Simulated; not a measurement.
## CaS (Oldhamite): band edges, effective masses and transport

Wanted: the gap, valleys, effective masses and constant-relaxation-time transport of CaS (Oldhamite).

Main program and level: unnamed code; DFT PBE, scalar-relativistic, plane waves, PseudoDojo norm-conserving pseudopotentials.

The database entry behind the starting cell differs from later determinations by our own check (0.1 to 0.3 % short, probably kX units), so it need not match the best structure at ambient conditions.

## 1. The structure

Symmetry: Fm-3m, No. 225, cubic system. Conventional cell: a = 5.686 Å, b = 5.686 Å, c = 5.686 Å, α = 90.00°, β = 90.00°, γ = 90.00°. Nearest to Ca lie 6 S at 2.84 Å. Nearest to S lie 6 Ca at 2.84 Å. Farther neighbours and most contacts between anions are not listed.

## 2. A first look on a coarse mesh

A cheap first run: it tells metal from semiconductor and sets the mesh and the occupations of what follows.

Input file input.yaml:

```yaml
crystal:
  lattice:
    - [0.0, 2.843, 2.843]
    - [2.843, 0.0, 2.843]
    - [2.843, 2.843, 0.0]
  atoms:
    - { symbol: Ca, position: [0.0, 0.0, 0.0] }
    - { symbol: S, position: [0.5, 0.5, 0.5] }
kpoints:
  mp_grid: { grid: [6, 6, 6] }
hamiltonian:
  xc: pbe
  pseudopotentials: { kind: nc, accuracy: standard }
scf:
  occupations: { method: gaussian, width: 0.05 }
output:
  forces: true
  stress: true
  eigenvalues: true
```

On the command line:

```
$ dft run input.yaml --threads 4 --pin off --max-ram 9216MiB --backend cpu --events-out ev --progress --plain --runs-dir out
```

Numbers of over 12 decimals in the logs are rounded to 6 here.

What it wrote:

```text
Engine: dft, aarch64-unknown-linux-gnu
Pseudopotentials: kind: nc
Pseudopotential: Ca, nc, valence charge 10, recommended cutoff 925.187132 eV (normal), Ca.nc.paw (PseudoDojo's, or run here from an input of PseudoDojo's; its table is named by hamiltonian.pseudopotentials.accuracy)
Pseudopotential: S, nc, valence charge 6, recommended cutoff 770 eV (normal), S.nc.paw (PseudoDojo's, or run here from an input of PseudoDojo's; its table is named by hamiltonian.pseudopotentials.accuracy)
Functional definition: PBE
  parameter kappa = 0.804
  parameter beta = 0.066725
  exchange = pbe_x(kappa = kappa, mu = beta*pi^2/3)
  correlation = pbe_c(beta = beta)
Crystal: 2 atoms, lattice volume = 45.958 Å³
Basis set: ecut = 925.187132 eV, 2891 PW (Γ), exchange–correlation on 80×80×80 points (8 copies of the dense FFT grid, shifted against one another)
Bands: 12, of which v1, the nominal top of the filled ones, is band 8 counted from 1 (7 counted from 0)
Symmetry: 48 space group operations
Space group: Fm-3m (ITA 225), of the structure as read, at distance tolerance 3.6e-5 Å
k-points: 16 of 216
Non-local potential: Ca, projectors of the file, l = 0: 2, l = 1: 2, l = 2: 2
Non-local potential: S, projectors of the file, l = 0: 2, l = 1: 2, l = 2: 2
Initial density: superposition of atomic densities (chi_scale 0.1, normalization cell, long waves kept (reshape's long-wave potential 0.00 eV rms))
Initial wavefunctions: pseudopotential atomic-orbital guess
Functional: x = pbe(κ = 0.804, μ = 0.219515), c = pbe(β = 0.066725)
SCF iter   1: F=—  HF=-1357.454905 eV  |F-HF|=—  |Δ(HF+E_count)|=         —  Δρ=3.80e-2  dr2=8.27e-1  ethr=3.10e-3  ⟨swp⟩=8.1  Hψ=1749  notcnv=0
preconditioner: auto → none  [insulator: Δε(μ)=1.687 eV  Ē_g=8.350 eV  σ=0.050 eV  W_gap=1.00  n_scr=14 (ndim 8)  ℏωp=15.5 eV  f_vac=0.000  D(μ)=0.00/eV (n_scr^D=0)  ε∞_Penn≈4.4]
SCF iter   2: F=—  HF=-1357.174858 eV  |F-HF|=—  |Δ(HF+E_count)|=   2.80e-1  Δρ=1.31e-2  dr2=9.84e-2  ethr=3.10e-3  ⟨swp⟩=3.4  Hψ=573  notcnv=0
SCF iter   3: F=—  HF=-1357.171089 eV  |F-HF|=—  |Δ(HF+E_count)|=   3.77e-3  Δρ=6.12e-3  dr2=1.25e-2  ethr=6.15e-4  ⟨swp⟩=2.3  Hψ=318  notcnv=0
SCF iter   4: F=—  HF=-1357.175692 eV  |F-HF|=—  |Δ(HF+E_count)|=   4.60e-3  Δρ=1.48e-3  dr2=8.12e-4  ethr=7.80e-5  ⟨swp⟩=2.4  Hψ=313  notcnv=0
SCF iter   5: F=—  HF=-1357.176350 eV  |F-HF|=—  |Δ(HF+E_count)|=   6.58e-4  Δρ=1.73e-4  dr2=1.20e-5  ethr=5.08e-6  ⟨swp⟩=2.0  Hψ=256  notcnv=0
SCF iter   6: F=—  HF=-1357.176361 eV  |F-HF|=—  |Δ(HF+E_count)|=   1.07e-5  Δρ=5.19e-5  dr2=2.48e-6  ethr=7.51e-8  ⟨swp⟩=2.4  Hψ=315  notcnv=0
SCF iter   7: F=—  HF=-1357.176360 eV  |F-HF|=—  |Δ(HF+E_count)|=   8.17e-7  Δρ=1.21e-5  dr2=1.46e-7  ethr=1.55e-8  ⟨swp⟩=2.7  Hψ=315  notcnv=0
SCF iter   8: F=-1357.176360 eV  HF=-1357.176360 eV  |F-HF|=5.38e-10  |Δ(HF+E_count)|=   5.08e-8  Δρ=8.97e-7  dr2=6.59e-10  ethr=6.25e-10  ⟨swp⟩=8.1  Hψ=1104  notcnv=0
SCF 1 converged in 8 iterations: F = -1357.176360 eV  dr2 = 6.59e-10
SCF converged after 8 iterations
Free energy (F): -1357.176360 eV
Harris-Foulkes:  -1357.176360 eV  (|F-HF|=5.38e-10)
Internal energy: -1357.176360 eV  (E = F + TS)
E sigma→0 (E₀):  -1357.176360 eV
Fermi energy:    7.266040 eV
--- Per-component energies (eV) ---
  E_band       = -132.772495
  E_kinetic    = 468.146165
  E_local      = -969.805118  (includes V_loc(G=0)·N_el)
  E_nonlocal   = 130.469235
  E_hartree    = 256.312442
  E_xc         = -287.164993
  E_vxc        = -274.207321  (∫ρ·V_xc dr)
  E_ewald      = -955.134092
  E_smearing   = -0.000000  (= −TS)
  E_closure    = 0.000000  (closes the sum)
  Σ components = -1357.176360   (vs F -1357.176360, Δ=0.00e0)
--- Forces (eV/Å), atoms counted from 1 ---
  atom   1  Ca    -0.00000000     0.00000000    -0.00000000
  atom   2  S      0.00000000    -0.00000000    -0.00000000
  max |Σ_I F_I| component: 1.22e-30 eV/Å
--- Stress (GPa, compression-positive) ---
        0.741968       0.000000       0.000000
        0.000000       0.741968      -0.000000
        0.000000       0.000000       0.741968
  P = ⅓ Tr σ = 0.7420 GPa (7.420 kbar)
--- Band table (eV; the first three rows and the last of 16) ---
  k-point 0: bands = [... 4 lower, -5.2459, 6.0892, 6.0892, 6.0892, 10.2519, 10.2519, 10.2519, 10.2717]
  k-point 1: bands = [... 4 lower, -5.0593, 5.0444, 5.7210, 5.7210, 10.2673, 10.6412, 10.6412, 11.4963]
  k-point 2: bands = [... 4 lower, -4.6546, 3.5942, 5.1590, 5.1590, 10.6312, 11.5721, 11.5721, 12.7795]
  k-point 15: bands = [... 4 lower, -4.5315, 4.0235, 4.6806, 4.7041, 9.7608, 11.9971, 12.0009, 12.6240]
```

Run time: 0.99 s. Hardware: 4 threads of Arm Neoverse N1, shared host; peak memory 0.3 GiB; 3.4 s of CPU time.

The column dr2 measures how far the density is from self-consistency, as an energy; F and HF (Harris–Foulkes) agree once it is small.

Numbers from this step:

```yaml
free_energy: -1357.1764 eV
pressure: 0.7420 GPa
energy_per_atom: -678.5882 eV
volume_per_atom: 22.98 Å³/atom
vbm_k: 0, 0, 0
cbm_k: 0, -0.5, -0.5
gap_on_the_ground_state_mesh: 2.354 eV
direct_gap_on_the_ground_state_mesh: 3.163 eV
```

The cell starts near rest (0.7 GPa), and the mesh shows a gap of 2.35 eV.

## 3. The cell as tabulated

The cell keeps its given size, so that the results do not carry the functional's error in volume. Symmetry or small forces leave the ions in place.

input.yaml, the sections that differ from step 2:

```yaml
kpoints:
  mp_grid: { grid: [8, 8, 8] }
scf:
  occupations: { method: gaussian, width: 0.02 }
output:
  forces: true
  stress: true
  eigenvalues: true
  populations: true
# crystal, hamiltonian: as in step 2
```

What it wrote:

```text
[...]
Crystal: 2 atoms, lattice volume = 45.958 Å³
Basis set: ecut = 925.187132 eV, 2891 PW (Γ), exchange–correlation on 80×80×80 points (8 copies of the dense FFT grid, shifted against one another)
Bands: 12, of which v1, the nominal top of the filled ones, is band 8 counted from 1 (7 counted from 0)
Symmetry: 48 space group operations
[...]
k-points: 29 of 512
[...]
SCF iter   1: F=—  HF=-1357.455631 eV  |F-HF|=—  |Δ(HF+E_count)|=         —  Δρ=3.80e-2  dr2=8.28e-1  ethr=3.10e-3  ⟨swp⟩=8.3  Hψ=3237  notcnv=0
[...]
SCF iter   8: F=-1357.176858 eV  HF=-1357.176858 eV  |F-HF|=3.91e-10  |Δ(HF+E_count)|=   5.38e-8  Δρ=8.29e-7  dr2=5.03e-10  ethr=6.25e-10  ⟨swp⟩=7.7  Hψ=1879  notcnv=0
SCF 1 converged in 8 iterations: F = -1357.176858 eV  dr2 = 5.03e-10
SCF converged after 8 iterations
Free energy (F): -1357.176858 eV
[...]
Internal energy: -1357.176858 eV  (E = F + TS)
E sigma→0 (E₀):  -1357.176858 eV
Fermi energy:    7.265655 eV
[...]
--- Stress (GPa, compression-positive) ---
        0.735200       0.000000       0.000000
       -0.000000       0.735200       0.000000
       -0.000000      -0.000000       0.735200
  P = ⅓ Tr σ = 0.7352 GPa (7.352 kbar)
--- Band table (eV; the first three rows and the last of 29) ---
  k-point 0: bands = [... 4 lower, -5.2466, 6.0886, 6.0886, 6.0886, 10.2519, 10.2519, 10.2519, 10.2713]
  k-point 1: bands = [... 4 lower, -5.1384, 5.4279, 5.8628, 5.8628, 10.2509, 10.4806, 10.4806, 11.0389]
  k-point 2: bands = [... 4 lower, -4.8637, 4.2615, 5.4183, 5.4183, 10.3782, 11.0608, 11.0608, 12.2703]
  k-point 28: bands = [... 4 lower, -4.5026, 4.3017, 4.3017, 4.5354, 10.9169, 10.9169, 12.0945, 12.5233]
--- Löwdin populations: 2 sites ---
  site symbol       q [e]
     0     Ca      8.4431
     1      S      7.2877
  spilling = 0.016824 (of n_electrons = 16.000000)
```

The job ended after 1.9 s (4 threads; peak memory 0.35 GiB; 6.7 s of CPU time).

Numbers from this step:

| Item | Value |
| --- | --- |
| free energy | -1357.1769 eV |
| pressure | 0.7352 GPa |
| energy per atom | -678.5884 eV |

At this level the gap is 2.35 eV on the k-mesh of the self-consistent run, which can miss the band edges.

## 4. Bands over the whole zone

Transport needs the bands over the whole zone. They are solved at fixed density on 16×16×16 points, with empty bands.

input.yaml, the sections that differ from step 3:

```yaml
kpoints:
  mp_grid: { grid: [8, 8, 8] }
  band_path:
    path:
      - [[0.0, 0.0, 0.0], [0.5, 0.0, 0.5], [0.625, 0.25, 0.625]]
      - [[0.375, 0.375, 0.75], [0.0, 0.0, 0.0], [0.5, 0.5, 0.5], [0.5, 0.25, 0.75], [0.5, 0.0, 0.5]]
    npoints: 8
scf:
  occupations: { method: gaussian, width: 0.01 }
  n_extra_bands: 8
output:
  eigenvalues: true
  boltztrap: { nscf_kmesh: [16, 16, 16] }
checkpoint:
  read: start.run
  write: ck
  compress: false
  write_wavefunctions: false
  write_every: 100000
# crystal, hamiltonian: as in step 3
```

What it wrote:

```text
Warning: checkpoint.read: basis.xc_grid differs: saved 2, current 1 (points along each axis for each point of the dense box; where the key is left out runs that use forces, runs that use the stress, dielectric runs by a finite field, finite-displacement phonons, runs of phonons.displacement_patterns under a GGA or a meta-GGA, phonons by method: dfpt, dielectric runs by the response, runs on support functions, runs on [...]
[...]
Crystal: 2 atoms, lattice volume = 45.958 Å³
Basis set: ecut = 925.187132 eV, 2891 PW (Γ)
Bands: 16, of which v1, the nominal top of the filled ones, is band 8 counted from 1 (7 counted from 0)
Symmetry: 48 space group operations
[...]
k-points: 29 of 512
[...]
iter 1 solved again at ethr=3.70e-6 eV; its pass at ethr=3.10e-3 eV (dr2=5.92e-4 eV) is discarded
SCF iter   1: F=—  HF=-1357.176856 eV  |F-HF|=—  |Δ(HF+E_count)|=         —  Δρ=1.55e-6  dr2=6.59e-10  ethr=3.70e-6  ⟨swp⟩=3.1  Hψ=5165  notcnv=0
eigensolver tolerance schedule: the retry pair's looser diagonalisation over-reported the residual by 899142.52 of it (diagonalisation noise at an unbounded share of the residual, at the tolerance the schedule requests for it); recorded, not acted on — ethr = c·dr2/N_el stays at c = 1.0e-1
[...]
SCF iter   2: F=—  HF=-1357.176856 eV  |F-HF|=—  |Δ(HF+E_count)|=   6.02e-7  Δρ=1.49e-6  dr2=1.84e-9  ethr=4.12e-12  ⟨swp⟩=7.1  Hψ=2475  notcnv=0
SCF iter   3: F=-1357.176856 eV  HF=-1357.176856 eV  |F-HF|=3.86e-10  |Δ(HF+E_count)|=  4.72e-10  Δρ=7.40e-7  dr2=4.56e-10  ethr=4.12e-12  ⟨swp⟩=1.1  Hψ=1133  notcnv=0
SCF 1 converged in 3 iterations: F = -1357.176856 eV  dr2 = 4.56e-10
NSCF: frozen V_eff on 50 k-points
[...]
SCF converged after 3 iterations
Free energy (F): -1357.176856 eV
[...]
Internal energy: -1357.176856 eV  (E = F + TS)
E sigma→0 (E₀):  -1357.176856 eV
Fermi energy:    7.265657 eV
[...]
--- Band table (eV; the first three rows and the last of 29) ---
  k-point 0: bands = [... 4 lower, -5.2466, 6.0886, 6.0886, 6.0886, 10.2519, 10.2519, 10.2519, 10.2713, ... 4 higher]
  k-point 1: bands = [... 4 lower, -5.1384, 5.4279, 5.8628, 5.8628, 10.2509, 10.4806, 10.4806, 11.0390, ... 4 higher]
  k-point 2: bands = [... 4 lower, -4.8637, 4.2615, 5.4183, 5.4183, 10.3782, 11.0608, 11.0608, 12.2703, ... 4 higher]
  k-point 28: bands = [... 4 lower, -4.5026, 4.3017, 4.3017, 4.5354, 10.9169, 10.9169, 12.0945, 12.5233, ... 4 higher]
```

Wall time 6.7 s (4 threads); peak memory 0.38 GiB.

The electronic bands at the labelled points (eV, zero at the Fermi level of the run; v1 is the highest filled band, c1 the lowest empty one):

```
    point     v3     v2     v1    c1    c2    c3    c4
        Γ  -1.18  -1.18  -1.18  2.99  2.99  2.99  3.01
  halfway  -3.15  -1.71  -1.71  1.93  3.97  4.03  4.72
        X  -3.46  -1.99  -1.99  1.18  4.42  4.87  5.61
  halfway  -3.40  -2.36  -2.06  1.59  4.69  5.23  5.50
        U  -3.22  -3.05  -2.20  2.50  5.13  5.25  5.26
jump to K  -3.22  -3.05  -2.20  2.50  5.13  5.25  5.26
  halfway  -3.28  -2.07  -2.06  3.45  3.78  4.08  4.66
        Γ  -1.18  -1.18  -1.18  2.99  2.99  2.99  3.01
  halfway  -3.00  -1.85  -1.85  3.11  3.79  3.79  5.00
        L  -4.28  -2.34  -2.34  4.05  4.90  5.03  5.03
  halfway  -3.81  -2.68  -2.35  3.81  4.13  5.27  5.59
        W  -2.96  -2.96  -2.73  3.65  3.65  4.83  5.26
  halfway  -3.34  -2.38  -2.38  1.98  4.65  5.14  5.42
        X  -3.46  -1.99  -1.99  1.18  4.42  4.87  5.61
```

The electronic bands as a text plot (rows in eV, shown from -4.3 to 3.6 only):

```
    3.4 |+ ++              +    ++++++++   + +++
    3.1 |++                      ++++++++++++              +
    2.8 | +++                                               +
    2.4 |    +            +
    2.1 |                +                                   +
    1.8 |     ++++      +                                     +
    1.5 |         +   ++                                       +
    1.1 |          +++                                          +
    0.8 |
    0.5 |
    0.1 |
   -0.2 |
   -0.5 |
   -0.8 |
   -1.2 |**                          ****
   -1.5 | ****                     ***  ****
   -1.8 |     ********           **      ** *
   -2.2 |  **         ***********  **        ****             ***
   -2.5 |              **     **           *     *********  **
   -2.8 |    *           *  **   **                   *******
   -3.1 |     **         ***    *           *            * **
   -3.5 |       *********  *  **             **        **    ****
   -3.8 |                   **                 *      *
   -4.1 |                                       ******
         Γ           X  U|K            Γ         L        W     X
```

On this path the gap is indirect, 2.35 eV, with the valence top at Γ and the conduction bottom at X. The least direct gap is 3.16 eV.

## 5. Curvature at the band edges

The curvature is taken from levels at small steps around each extremum, in 13 directions and at two step lengths.

input.yaml, the sections that differ from step 4:

```yaml
kpoints:
  mp_grid: { grid: [8, 8, 8] }
output:
  eigenvalues: true
  eigenstates:
    kpoints:
      - [0.0, -0.5, -0.5]
      - [0.0, -0.49638018, -0.49638018]
      - [0.00361982, -0.5, -0.49638018]
      - [0.00361982, -0.49638018, -0.5]
      - [0.002559599, -0.497440401, -0.494880801]
      - [-0.002559599, -0.497440401, -0.5]
      - [0.002559599, -0.494880801, -0.497440401]
      - [-0.002559599, -0.5, -0.497440401]
      [... 98 more points cut here ...]
# crystal, hamiltonian, scf, checkpoint: as in step 4
```

What it wrote:

```text
[...]
Crystal: 2 atoms, lattice volume = 45.958 Å³
Basis set: ecut = 925.187132 eV, 2891 PW (Γ)
Bands: 16, of which v1, the nominal top of the filled ones, is band 8 counted from 1 (7 counted from 0)
Symmetry: 48 space group operations
[...]
k-points: 29 of 512
[...]
SCF iter   3: F=-1357.176856 eV  HF=-1357.176856 eV  |F-HF|=3.86e-10  |Δ(HF+E_count)|=  4.72e-10  Δρ=7.40e-7  dr2=4.56e-10  ethr=4.12e-12  ⟨swp⟩=1.1  Hψ=1133  notcnv=0
SCF 1 converged in 3 iterations: F = -1357.176856 eV  dr2 = 4.56e-10
[...]
SCF converged after 3 iterations
Free energy (F): -1357.176856 eV
[...]
Internal energy: -1357.176856 eV  (E = F + TS)
E sigma→0 (E₀):  -1357.176856 eV
Fermi energy:    7.265657 eV
[...]
--- Band table (eV; the first three rows and the last of 29) ---
  k-point 0: bands = [... 4 lower, -5.2466, 6.0886, 6.0886, 6.0886, 10.2519, 10.2519, 10.2519, 10.2713, ... 4 higher]
  k-point 1: bands = [... 4 lower, -5.1384, 5.4279, 5.8628, 5.8628, 10.2509, 10.4806, 10.4806, 11.0390, ... 4 higher]
  k-point 2: bands = [... 4 lower, -4.8637, 4.2615, 5.4183, 5.4183, 10.3782, 11.0608, 11.0608, 12.2703, ... 4 higher]
  k-point 28: bands = [... 4 lower, -4.5026, 4.3017, 4.3017, 4.5354, 10.9169, 10.9169, 12.0945, 12.5233, ... 4 higher]
```

Run time: 5 s. Hardware: 4 threads; peak memory 0.35 GiB; 19 s of CPU time.

Numbers from this step:

| Property | Result |
| --- | --- |
| gap | 2.354 eV |
| least direct gap at the extrema | 3.163 eV |

Principal masses from central differences at 0.008 and 0.03 1/Å; none where several bands meet, where no mass tensor could be fitted or where the gap at the point is too small for a parabola. Band extrema:

```
      band  point  k1    k2    k3  valleys in the zone  degeneracy  E - E_VBM (eV)  direct gap there (eV)  m1 (m_e)  m2 (m_e)  m3 (m_e)  DOS mass of one valley (m_e)  conductivity mass (m_e)  non-parabolicity (1/eV)
conduction      X   0  -0.5  -0.5                    3           1           2.354                  3.163     0.311     0.311      1.42                         0.516                     0.42                        -
   valence      Γ   0     0     0                    1           3               0                  4.163         -         -         -                             -                        -                        -
```

Cartesian directions of the cell. Directional masses, by row:

```
      band  point  branch from the edge  offset from the edge (eV)  m along 100 (m_e)  m along 010 (m_e)  m along 001 (m_e)  m along 110 (m_e)  m along 101 (m_e)  m along 011 (m_e)  m along 111 (m_e)
conduction      X                     1                          0               1.43              0.311              0.311               0.51               0.51              0.311               0.42
   valence      Γ                     1                          0               1.21               1.21               1.21               1.21               1.21               1.21              0.853
   valence      Γ                     2                          0               1.21               1.21               1.21              0.744              0.744              0.744              0.853
   valence      Γ                     3                          0              0.227              0.227              0.227              0.258              0.258              0.258               0.27
```

Band alignment, in eV, zero at the valence-band maximum:

```
              energy (eV)
conduction X         2.35
   valence Γ         0.00
   valence Γ         0.00
   valence Γ         0.00
```

The refined gap is 2.354 eV, within a few meV of the value on the ground-state mesh. The valence top is threefold here, which spin–orbit coupling would split.

(Part 1 of 2 ends here.)

[Launcher and loader lines and one remark on files are left out of these logs.]

[Logs are printed without paths, hosts, clocks, repeated set-up lines and the standing remarks that a program may print on its own settings, such as how far it seeks lower states.]

[Hosts, paths, dates, database ids (printed as entryN), source tags and the programs' standing remarks are cut or masked in the printed files.]
